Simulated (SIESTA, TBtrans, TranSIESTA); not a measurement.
# 1,7-heptanediamine between two Au chains: electron transport, part 3 of 6

The experiment to be met: break-junction conductances of alkanediamines with 2 to 8 carbon atoms on gold decay with β = 0.91 ± 0.03 per methylene group (Single-molecule circuits with well-defined molecular conductance (2006), arXiv cond-mat/0603281). Aim: the current through 1,7-heptanediamine between two Au chains as the bias grows, with the potential solved under bias. The current runs along the third cell vector; the first and last atoms are layers of the leads.

SIESTA 5.4.2, TranSIESTA 5.4.2 and TBtrans 5.4.2; PBE, numerical atomic orbitals (DZP), PseudoDojo norm-conserving files converted to PSML; Green functions with half-infinite leads (the session's first sound run).

So far, transmission at the Fermi level: step 4 (T(E) at 0 V) 7.5e-5. Also open channels of the lead: step 4 1.000.

**5. Self-consistent junction under bias, case first run, bias 0.2 V**

This step: PBE, numerical atomic orbitals (DZP), PseudoDojo norm-conserving files converted to PSML; open system by non-equilibrium Green functions (TranSIESTA 5.4.2).

The lower lead's level is set to +0.1 eV and the upper one's to -0.1 eV. The run starts from the density of the voltage before, since a large jump in bias often fails to converge.

DEV.fdf

```
SystemLabel DEV
NumberOfAtoms 37
NumberOfSpecies 4
%block ChemicalSpeciesLabel
  1 79 Au
  2 1 H
  3 7 N
  4 6 C
%endblock ChemicalSpeciesLabel
LatticeConstant 1.0 Ang
%block LatticeVectors
  10.609207 0.000000 0.000000
  0.000000 10.901549 0.000000
  0.000000 0.000000 36.694415
%endblock LatticeVectors
AtomicCoordinatesFormat Ang
%block AtomicCoordinatesAndAtomicSpecies
  5.304603 5.450774 1.300000 1
  5.304603 5.450774 3.900000 1
  5.304603 5.450774 6.500000 1
  5.304603 5.450774 9.100000 1
  5.304603 5.450774 11.700000 1
  6.297013 4.248689 12.539692 2
  4.991410 3.711702 13.356658 2
  5.729062 4.414882 13.369390 3
  7.012154 3.250004 14.544499 2
  7.357228 4.985526 14.547891 2
  6.551450 4.243836 14.561093 4
  5.702728 4.412083 15.820213 4
  5.234779 5.404705 15.822530 2
  4.891596 3.672938 15.824030 2
  7.359207 4.984150 17.084077 2
  6.549040 4.244782 17.084078 4
  7.016552 3.252577 17.084200 2
  4.892454 3.673131 18.347207 2
  5.702703 4.412372 18.347208 4
  5.235272 5.404585 18.347208 2
  7.016552 3.252575 19.610214 2
  6.549038 4.244781 19.610337 4
  7.359205 4.984149 19.610341 2
  4.891596 3.672930 20.870384 2
  5.234773 5.404698 20.871885 2
  5.702725 4.412078 20.874202 4
  6.551446 4.243832 22.133323 4
  7.357225 4.985522 22.146523 2
  7.012150 3.250000 22.149919 2
  5.729059 4.414881 23.325025 3
  4.991403 3.711704 23.337756 2
  6.297008 4.248685 24.154724 2
  5.304603 5.450774 24.994415 1
  5.304603 5.450774 27.594415 1
  5.304603 5.450774 30.194415 1
  5.304603 5.450774 32.794415 1
  5.304603 5.450774 35.394415 1
%endblock AtomicCoordinatesAndAtomicSpecies
XC.Functional GGA
XC.Authors PBE
PAO.BasisSize DZP
PAO.EnergyShift 0.01 Ry
PAO.SplitNorm 0.15
Mesh.Cutoff 300 Ry
ElectronicTemperature 300 K
Spin non-polarized
MaxSCFIterations 120
SCF.MustConverge true
SCF.DM.Tolerance 0.002
SCF.H.Tolerance 0.03 eV
TS.SCF.DM.Tolerance 0.0001
TS.SCF.H.Tolerance 3.675e-04 Ry
SCF.Mixer.Method Pulay
SCF.Mixer.Weight 0.1
SCF.Mixer.History 4
WriteMullikenPop 1
%block kgrid.MonkhorstPack
  1 0 0 0.0
  0 1 0 0.0
  0 0 5 0.0
%endblock kgrid.MonkhorstPack
%block TS.Elecs
  Left
  Right
%endblock TS.Elecs
%block TS.Elec.Left
  HS ELEC.TSHS
  DM-init bulk
  chemical-potential Left
  semi-inf-direction -A3
  electrode-position 1
  bulk true
  Eta 0.0001 eV
  Out-of-core true
  tbt.Out-of-core false
%endblock TS.Elec.Left
%block TS.Elec.Right
  HS ELEC.TSHS
  DM-init bulk
  chemical-potential Right
  semi-inf-direction +A3
  electrode-position end -1
  bulk true
  Eta 0.0001 eV
  Out-of-core true
  tbt.Out-of-core false
%endblock TS.Elec.Right
%block TS.ChemPots
  Left
  Right
%endblock TS.ChemPots
%block TS.ChemPot.Left
  mu V/2
  contour.eq
    begin
      C-Left
      T-Left
    end
%endblock TS.ChemPot.Left
%block TS.Contour.C-Left
  part circle
  from -130.0 eV + V/2 to -10 kT + V/2
  points 40
  method g-legendre
%endblock TS.Contour.C-Left
%block TS.Contour.T-Left
  part tail
  from prev to inf
  points 10
  method g-fermi
%endblock TS.Contour.T-Left
%block TS.ChemPot.Right
  mu -V/2
  contour.eq
    begin
      C-Right
      T-Right
    end
%endblock TS.ChemPot.Right
%block TS.Contour.C-Right
  part circle
  from -130.0 eV - V/2 to -10 kT - V/2
  points 40
  method g-legendre
%endblock TS.Contour.C-Right
%block TS.Contour.T-Right
  part tail
  from prev to inf
  points 10
  method g-fermi
%endblock TS.Contour.T-Right
TS.Elecs.Neglect.Principal true
TS.Contours.Eq.Pole 2.5 eV
%block TS.Contours.nEq
  neq
%endblock TS.Contours.nEq
%block TS.Contour.nEq.neq
  part line
  from -|V|/2 - 5 kT to |V|/2 + 5 kT
  delta 0.02 eV
  method mid-rule
%endblock TS.Contour.nEq.neq
SaveElectrostaticPotential true
DM.UseSaveDM true
SolutionMethod transiesta
TS.Voltage 0.2 eV
TS.SCF.dQ.Converge false
TS.Contours.nEq.Eta 0.005 eV
```

Started as:

```sh
OMP_NUM_THREADS=1 mpirun -n 4 siesta DEV.fdf > main.scf0.2.out
```

The program printed:

```text
[set-up: chosen lines alone; mixer, timer, moment and ruler lines and repeats of a warning are left out throughout]
                           *  WELCOME TO SIESTA  *
reinit: Reading from file DEV.fdf
reinit: System Label: DEV
Semicore shell(s) with  8 electrons included in the valence for Au
# WARNING: This information might be incomplete!
siesta: System type = chain
initatomlists: Number of atoms, orbitals, and projectors:     37   397   412
redata: Spin configuration                          = none
redata: Mesh Cutoff                                 =   300.0000 Ry
redata: Max. number of SCF Iter                     =      120
Total number of electrons:   246.000000
siesta: k-grid: Number of k-points = 3
ts: Voltage                                         =    0.2000 Volts
ts: Electronic temperature                          =  300.000000 K
ts: Solution method                                 =    BTD
ts:           >> Electrodes <<
ts: >> Left
ts:   Semi-infinite direction for electrode         = negative wrt. E3
ts:   Chemical shift                                =    0.100000 eV
ts:   Electronic temperature                        =  300.000000 K
ts:   Bulk H, S in electrode region                 =    T
ts: >> Right
ts:   Semi-infinite direction for electrode         = positive wrt. E3
ts:   Chemical shift                                =   -0.100000 eV
ts:   Electronic temperature                        =  300.000000 K
ts:   Bulk H, S in electrode region                 =    T
ts:            >> Residual contour <<
ts:    Number of poles                              =   16
ts:    Number of poles                              =   16
ts:          >> Equilibrium contour <<
ts:         >> non-Equilibrium contour <<
 Left principal cell is perfect!
 Right principal cell is perfect!
Attempting to read DM, EDM from TSDE file... Succeeded...
                     *  WELCOME TO TRANSIESTA  *
InitMesh: MESH = 120 x 120 x 384 = 5529600
InitMesh: Mesh cutoff (required, used) =   300.000   302.667 Ry
[...]
transiesta: Charge distribution, target =    246.00000
Total charge                  [Q]  :    245.80366
Device                        [D]  :    131.41861
Left                          [E1] :    56.55665
Left                 / device [C1] :     0.41420
Right                         [E2] :    56.55665
Right                / device [C2] :     0.41420
Other                         [O]  :      0.44335
Excess charge                [dQ]  : -1.96340E-01
ts-q:         D        E1        C1        E2        C2         dQ
ts-q:   131.412    56.557     0.414    56.557     0.416 -0.201E+00
[...]
iscf     Eharris(eV)        E_KS(eV)     FreeEng(eV)     dDmax    Ef(eV) dHmax(eV)
ts-scf:    1   -49678.163603   -49678.246316   -49678.246316  0.031293 -5.095359  0.653804
ts-q:   131.424    56.557     0.414    56.557     0.414 -0.191E+00
ts-scf:    2   -49678.380902   -49678.319924   -49678.319924  0.030392 -5.095359  0.113853
ts-q:   131.420    56.557     0.414    56.557     0.414 -0.195E+00
ts-scf:    3   -49678.275217   -49678.299243   -49678.299243  0.002763 -5.095359  0.028214
ts-q:   131.418    56.557     0.414    56.557     0.414 -0.197E+00
ts-scf:    4   -49678.280640   -49678.290580   -49678.290580  0.000999 -5.095359  0.010396
ts-q:   131.419    56.557     0.414    56.557     0.414 -0.196E+00
ts-scf:    5   -49678.302899   -49678.296365   -49678.296365  0.000799 -5.095359  0.005627
ts-q:   131.419    56.557     0.414    56.557     0.414 -0.196E+00
ts-scf:    6   -49678.292445   -49678.294539   -49678.294539  0.000142 -5.095359  0.002664
ts-q:   131.419    56.557     0.414    56.557     0.414 -0.196E+00
ts-scf:    7   -49678.295090   -49678.294809   -49678.294809  0.000229 -5.095359  0.000811
ts-q:   131.419    56.557     0.414    56.557     0.414 -0.196E+00
ts-scf:    8   -49678.294762   -49678.294788   -49678.294788  0.000013 -5.095359  0.000551
SCF Convergence by DM+H criterion
max |DM_out - DM_in|         :     0.0000134123
max |H_out - H_in|      (eV) :     0.0005509585
     Q(TS) - Q(dev)          :    -0.1961546436
SCF cycle converged after 8 iterations
[...]
siesta: E_KS(eV) =           -42285.7706
[...]
Max    3.319620    constrained
[...]
Max    3.319620    constrained
[...]
transiesta: Charge distribution, target =    246.00000
Total charge                  [Q]  :    245.80385
Device                        [D]  :    131.41879
Left                          [E1] :    56.55665
Left                 / device [C1] :     0.41408
Right                         [E2] :    56.55665
Right                / device [C2] :     0.41434
Other                         [O]  :      0.44335
Excess charge                [dQ]  : -1.96155E-01
[...]
siesta: Final energy (eV):
siesta:  Band Struct. =   -7310.545665
siesta:       Kinetic =   13104.082809
siesta:       Hartree =   36486.917580
siesta:         Edftu =       0.000000
siesta:       Eso     =       0.000000
siesta:    Ext. field =       0.000000
siesta:         Exch. =   -7376.693848
siesta:         Corr. =    -462.977931
siesta:     Bulk bias =       0.000000
siesta:   Exch.-corr. =   -7839.671778
siesta:  Ion-electron =  -87444.207494
siesta:       Ion-ion =    3407.108260
siesta:       Ekinion =       0.000000
siesta: D3 dispersion =       0.000000
siesta:         Total =  -42285.770623
ts:         E-dN  =       0.419234
ts:     Band Stru =   -3427.824482
ts:       Kinetic =    6116.283704
ts:      Ion-elec =  -87848.932553
ts:         Total =  -49678.294788
siesta:         Fermi =      -5.095359
[...]
WARNING: BASIS_ENTHALPY and BASIS_HARRIS_ENTHALPY files are deprecated. They will be removed in future releases.
[...]
dhscf: Vacuum level (max, mean) =    0.177208   -0.638234 eV
[...]
Job completed
Job completed
```

Elapsed: 29 s, on 4 MPI ranks of Arm Neoverse N1, shared host; peak memory 1.4 GiB.

Electrostatic, mean over the points within 1.5 Å of the atoms' projections. Potential energy less that at 0 V, bias 0.2 V against z:

| z (Å) | potential energy less that at 0 V, bias 0.2 V (eV) |
| --- | --- |
| 0 | 0.100 |
| 1 | 0.0983 |
| 2 | 0.0966 |
| 3 | 0.0950 |
| 4 | 0.0935 |
| 5 | 0.0922 |
| 6 | 0.0914 |
| 7 | 0.0914 |
| 8 | 0.0909 |
| 9 | 0.0910 |
| 10 | 0.0898 |
| 11 | 0.0848 |
| 12 | 0.0759 |
| 13 | 0.0661 |
| 14 | 0.0543 |
| 15 | 0.0412 |
| 16 | 0.0285 |
| 17 | 0.0162 |
| 18 | 0.00417 |
| 19 | -0.00797 |
| 20 | -0.0201 |
| 21 | -0.0324 |
| 22 | -0.0451 |
| 23 | -0.0578 |
| 24 | -0.0689 |
| 25 | -0.0779 |
| 26 | -0.0863 |
| 27 | -0.0897 |
| 28 | -0.0901 |
| 29 | -0.0907 |
| 30 | -0.0911 |
| 31 | -0.0917 |
| 32 | -0.0928 |
| 33 | -0.0943 |
| 34 | -0.0959 |
| 35 | -0.0976 |
| 36 | -0.0993 |

The open region is not held to a fixed charge; it ends 0.20 electron under neutrality, which is much: levels can be shifted.

**6. Transmission and current under bias, case first run, bias 0.2 V**

This step: PBE, numerical atomic orbitals (DZP), PseudoDojo norm-conserving files converted to PSML; open system by non-equilibrium Green functions (TBtrans 5.4.2).

The transmission is formed anew from the Hamiltonian under bias, and the current is its integral weighted by the difference of the leads' Fermi functions.

TBT.fdf

```
TS.Voltage 0.2 eV
%block TBT.k
  1 0 0 0.0
  0 1 0 0.0
  0 0 1 0.0
%endblock TBT.k
%block TBT.Contour.line
  from -2.0125 eV to 2.0125 eV
  delta 0.025 eV
  method mid-rule
%endblock TBT.Contour.line
TBT.T.Bulk true
TBT.DOS.Gf true
TBT.T.Eig 3
TBT.Elecs.Eta 0.0001 eV
TBT.DOS.A true
TBT.Current.Orb true
%include DEV.fdf
```

Started as:

```sh
OMP_NUM_THREADS=1 mpirun -n 4 tbtrans TBT.fdf > main.tbt0.2.out
```

The program printed:

```text
[set-up: chosen lines alone; mixer, timer, moment and ruler lines and repeats of a warning are left out throughout]
                           *  WELCOME TO TBtrans  *
reinit: Reading from file TBT.fdf
reinit: System Label: DEV
tbt: Number of transport k-points = 1
tbt: Electronic temperature (reference)             =  300.0000 K
tbt: Voltage                                        =    0.2000 Volts
tbt:           >> Electrodes <<
tbt: >> Left
tbt:   Chemical shift                               =    0.100000 eV
tbt:   Electronic temperature                       =  300.000000 K
tbt:   Electrode self-energy imaginary Eta          =  0.1000E-03 eV
tbt: >> Right
tbt:   Chemical shift                               =   -0.100000 eV
tbt:   Electronic temperature                       =  300.000000 K
tbt:   Electrode self-energy imaginary Eta          =  0.1000E-03 eV
ts:              >> TBtrans contour <<
 Left principal cell is perfect!
 Right principal cell is perfect!
Region (31): [A]-device
  [ 4 -- 34 ]
  [ 1 -- 3 ]
  [ 4 -- 5 ]
  [ 35 -- 37 ]
  [ 33 -- 34 ]
Region (5): [TRI] device region
tbt: [memory] sum of electrode and sparse: 2.434 MB
tbt: Estimated file size of DEV.TBT.nc: 25.601 MB
[...]
Currents (ensure entire Fermi function window):
Left -> Right, V [V] / I [A]: 0.200000     V / 0.542584E-09 A
Left -> Right, V [V] / P [W]: 0.200000     V / -.569745E-10 W
```

It took 3.3 s on 4 MPI ranks; peak memory 0.24 GiB.

This step gave:

* transmission at the Fermi level: 6.66e-5
* current: 1.09e-9 A, both spins

One spin; bias 0.2 V. Transmission against energy, zero at the mean Fermi level:

| energy (eV) | transmission |
| --- | --- |
| -2.000 | 0.00830 |
| -1.925 | 0.0103 |
| -1.900 | 0.0100 |
| -1.800 | 0.00603 |
| -1.700 | 0.00301 |
| -1.600 | 0.00168 |
| -1.500 | 0.00107 |
| -1.400 | 7.5e-4 |
| -1.300 | 5.6e-4 |
| -1.200 | 4.4e-4 |
| -1.100 | 3.4e-4 |
| -1.000 | 2.9e-4 |
| -0.900 | 2.4e-4 |
| -0.800 | 2.0e-4 |
| -0.700 | 1.8e-4 |
| -0.600 | 1.6e-4 |
| -0.500 | 1.4e-4 |
| -0.400 | 1.3e-4 |
| -0.300 | 1.1e-4 |
| -0.200 | 8.7e-5 |
| -0.100 | 8.2e-5 |
| 0.000 | 6.7e-5 |
| 0.100 | 6.5e-5 |
| 0.200 | 5.6e-5 |
| 0.300 | 4.8e-5 |
| 0.400 | 4.2e-5 |
| 0.500 | 3.7e-5 |
| 0.600 | 3.2e-5 |
| 0.700 | 2.8e-5 |
| 0.800 | 2.5e-5 |
| 0.900 | 2.2e-5 |
| 1.000 | 2.0e-5 |
| 1.100 | 1.8e-5 |
| 1.200 | 1.6e-5 |
| 1.300 | 1.5e-5 |
| 1.400 | 1.3e-5 |
| 1.500 | 1.2e-5 |
| 1.600 | 1.1e-5 |
| 1.700 | 1.0e-5 |
| 1.800 | 9.6e-6 |
| 1.900 | 8.9e-6 |
| 2.000 | 8.2e-6 |

The current is 1.09 nA for both spins, so I/V is 7.0e-5 G0. TBtrans prints one spin, half of that. By hand: Landauer's sum over the window from -0.1 to 0.1 eV: T at five even points is 8.2e-5, 6.9e-5, 6.7e-5, 7.2e-5, 6.5e-5, Simpson's rule gives a mean of 7.0e-5, and I ≈ 77.48 µS × 7.0e-5 × 0.2 V = 1.09 nA, with sharp Fermi edges.

**7. Self-consistent junction under bias, case first run, bias 0.4 V**

This step: PBE, numerical atomic orbitals (DZP), PseudoDojo norm-conserving files converted to PSML; open system by non-equilibrium Green functions (TranSIESTA 5.4.2).

The bias moves on to 0.4 V from the last converged density.

Changes to DEV.fdf since step 5:

```diff
@@ -162,3 +162,3 @@
 SolutionMethod transiesta
-TS.Voltage 0.2 eV
+TS.Voltage 0.4 eV
 TS.SCF.dQ.Converge false
```

Started as:

```sh
OMP_NUM_THREADS=1 mpirun -n 4 siesta DEV.fdf > main.scf0.4.out
```

The program printed:

```text
[...]
initatomlists: Number of atoms, orbitals, and projectors:     37   397   412
siesta: k-grid: Number of k-points = 3
ts: Voltage                                         =    0.4000 Volts
Attempting to read DM, EDM from TSDE file... Succeeded...
InitMesh: MESH = 120 x 120 x 384 = 5529600
[...]
iscf     Eharris(eV)        E_KS(eV)     FreeEng(eV)     dDmax    Ef(eV) dHmax(eV)
[...]
ts-scf:    5   -49678.301728   -49678.295006   -49678.295006  0.000816 -5.095359  0.005908
ts-q:   131.419    56.557     0.414    56.557     0.414 -0.196E+00
[...]
ts-q:   131.419    56.557     0.414    56.557     0.414 -0.196E+00
ts-scf:    8   -49678.293446   -49678.293473   -49678.293473  0.000020 -5.095359  0.000516
[...]
SCF Convergence by DM+H criterion
max |DM_out - DM_in|         :     0.0000203986
max |H_out - H_in|      (eV) :     0.0005163990
     Q(TS) - Q(dev)          :    -0.1960771973
SCF cycle converged after 8 iterations
Total charge                  [Q]  :    245.80392
Excess charge                [dQ]  : -1.96077E-01
siesta:         Total =  -42285.769309
siesta:         Fermi =      -5.095359
dhscf: Vacuum level (max, mean) =    0.277209   -0.638146 eV
Job completed
```

Elapsed: 30 s, on 4 MPI ranks; peak memory 1.4 GiB.

Electrostatic, mean over the points within 1.5 Å of the atoms' projections. Potential energy less that at 0 V, bias 0.4 V against z:

z (Å), potential energy less that at 0 V, bias 0.4 V (eV) and a bar from the least value:
```
        0      0.200 ##############################
        2      0.193 #############################
        4      0.187 #############################
        6      0.183 #############################
        8      0.182 #############################
       10      0.179 ############################
       12      0.151 ##########################
       14      0.108 #######################
       16      0.057 ###################
       18      0.008 ################
       20     -0.040 ############
       22     -0.090 ########
       24     -0.138 #####
       26     -0.173 ##
       28     -0.181 #
       30     -0.183 #
       32     -0.186 #
       34     -0.192 #
       36     -0.199
```

The open region is not held to a fixed charge; it ends 0.20 electron under neutrality, which is much: levels can be shifted.

**8. Transmission and current under bias, case first run, bias 0.4 V**

This step: PBE, numerical atomic orbitals (DZP), PseudoDojo norm-conserving files converted to PSML; open system by non-equilibrium Green functions (TBtrans 5.4.2).

Changes to TBT.fdf since step 6:

```diff
@@ -1,2 +1,2 @@
-TS.Voltage 0.2 eV
+TS.Voltage 0.4 eV
 %block TBT.k
```

Started as:

```sh
OMP_NUM_THREADS=1 mpirun -n 4 tbtrans TBT.fdf > main.tbt0.4.out
```

The program printed:

```text
[set-up: chosen lines alone; mixer, timer, moment and ruler lines and repeats of a warning are left out throughout]
                           *  WELCOME TO TBtrans  *
reinit: Reading from file TBT.fdf
reinit: System Label: DEV
tbt: Number of transport k-points = 1
tbt: Electronic temperature (reference)             =  300.0000 K
tbt: Voltage                                        =    0.4000 Volts
tbt:           >> Electrodes <<
tbt: >> Left
tbt:   Chemical shift                               =    0.200000 eV
tbt:   Electronic temperature                       =  300.000000 K
[...]
tbt:   Electronic temperature                       =  300.000000 K
tbt:   Electrode self-energy imaginary Eta          =  0.1000E-03 eV
ts:              >> TBtrans contour <<
 Left principal cell is perfect!
 Right principal cell is perfect!
Region (31): [A]-device
  [ 4 -- 34 ]
  [ 1 -- 3 ]
  [ 4 -- 5 ]
  [ 35 -- 37 ]
  [ 33 -- 34 ]
Region (5): [TRI] device region
tbt: [memory] sum of electrode and sparse: 2.434 MB
tbt: Estimated file size of DEV.TBT.nc: 25.601 MB
[...]
Currents (ensure entire Fermi function window):
Left -> Right, V [V] / I [A]: 0.400000     V / 0.111771E-08 A
Left -> Right, V [V] / P [W]: 0.400000     V / -.249911E-09 W
```

Wall time 3.3 s (4 MPI ranks); peak memory 0.25 GiB.

One spin; bias 0.4 V. Transmission against energy, zero at the mean Fermi level:

| energy (eV) | transmission |
| --- | --- |
| -2.000 | 0.00372 |
| -1.900 | 0.00488 |
| -1.825 | 0.00560 |
| -1.800 | 0.00541 |
| -1.700 | 0.00337 |
| -1.600 | 0.00188 |
| -1.500 | 0.00116 |
| -1.400 | 7.9e-4 |
| -1.300 | 5.9e-4 |
| -1.200 | 4.3e-4 |
| -1.100 | 3.5e-4 |
| -1.000 | 3.0e-4 |
| -0.900 | 2.5e-4 |
| -0.800 | 2.1e-4 |
| -0.700 | 1.8e-4 |
| -0.600 | 1.6e-4 |
| -0.500 | 1.4e-4 |
| -0.400 | 1.2e-4 |
| -0.300 | 9.8e-5 |
| -0.200 | 9.8e-5 |
| -0.100 | 8.4e-5 |
| 0.000 | 7.0e-5 |
| 0.100 | 5.8e-5 |
| 0.200 | 5.6e-5 |
| 0.300 | 4.8e-5 |
| 0.400 | 4.2e-5 |
| 0.500 | 3.7e-5 |
| 0.600 | 3.2e-5 |
| 0.700 | 2.8e-5 |
| 0.800 | 2.5e-5 |
| 0.900 | 2.2e-5 |
| 1.000 | 2.0e-5 |
| 1.100 | 1.8e-5 |
| 1.200 | 1.6e-5 |
| 1.300 | 1.5e-5 |
| 1.400 | 1.3e-5 |
| 1.500 | 1.2e-5 |
| 1.600 | 1.1e-5 |
| 1.700 | 1.0e-5 |
| 1.800 | 9.6e-6 |
| 1.900 | 8.9e-6 |
| 2.000 | 8.2e-6 |

The current is 2.24 nA for both spins, so I/V is 7.2e-5 G0. TBtrans prints one spin, half of that.

[end of part 3 of 6]

[Logs are printed without paths, hosts, clocks, repeated set-up lines and the standing remarks that a program may print on its own settings, such as how far it seeks lower states.]

[Hosts, paths, dates, database ids (printed as entryN), source tags and the programs' standing remarks are cut or masked in the printed files.]

[The hand estimate by Mott's formula is printed only where it lies within 25 % of the full integral.]
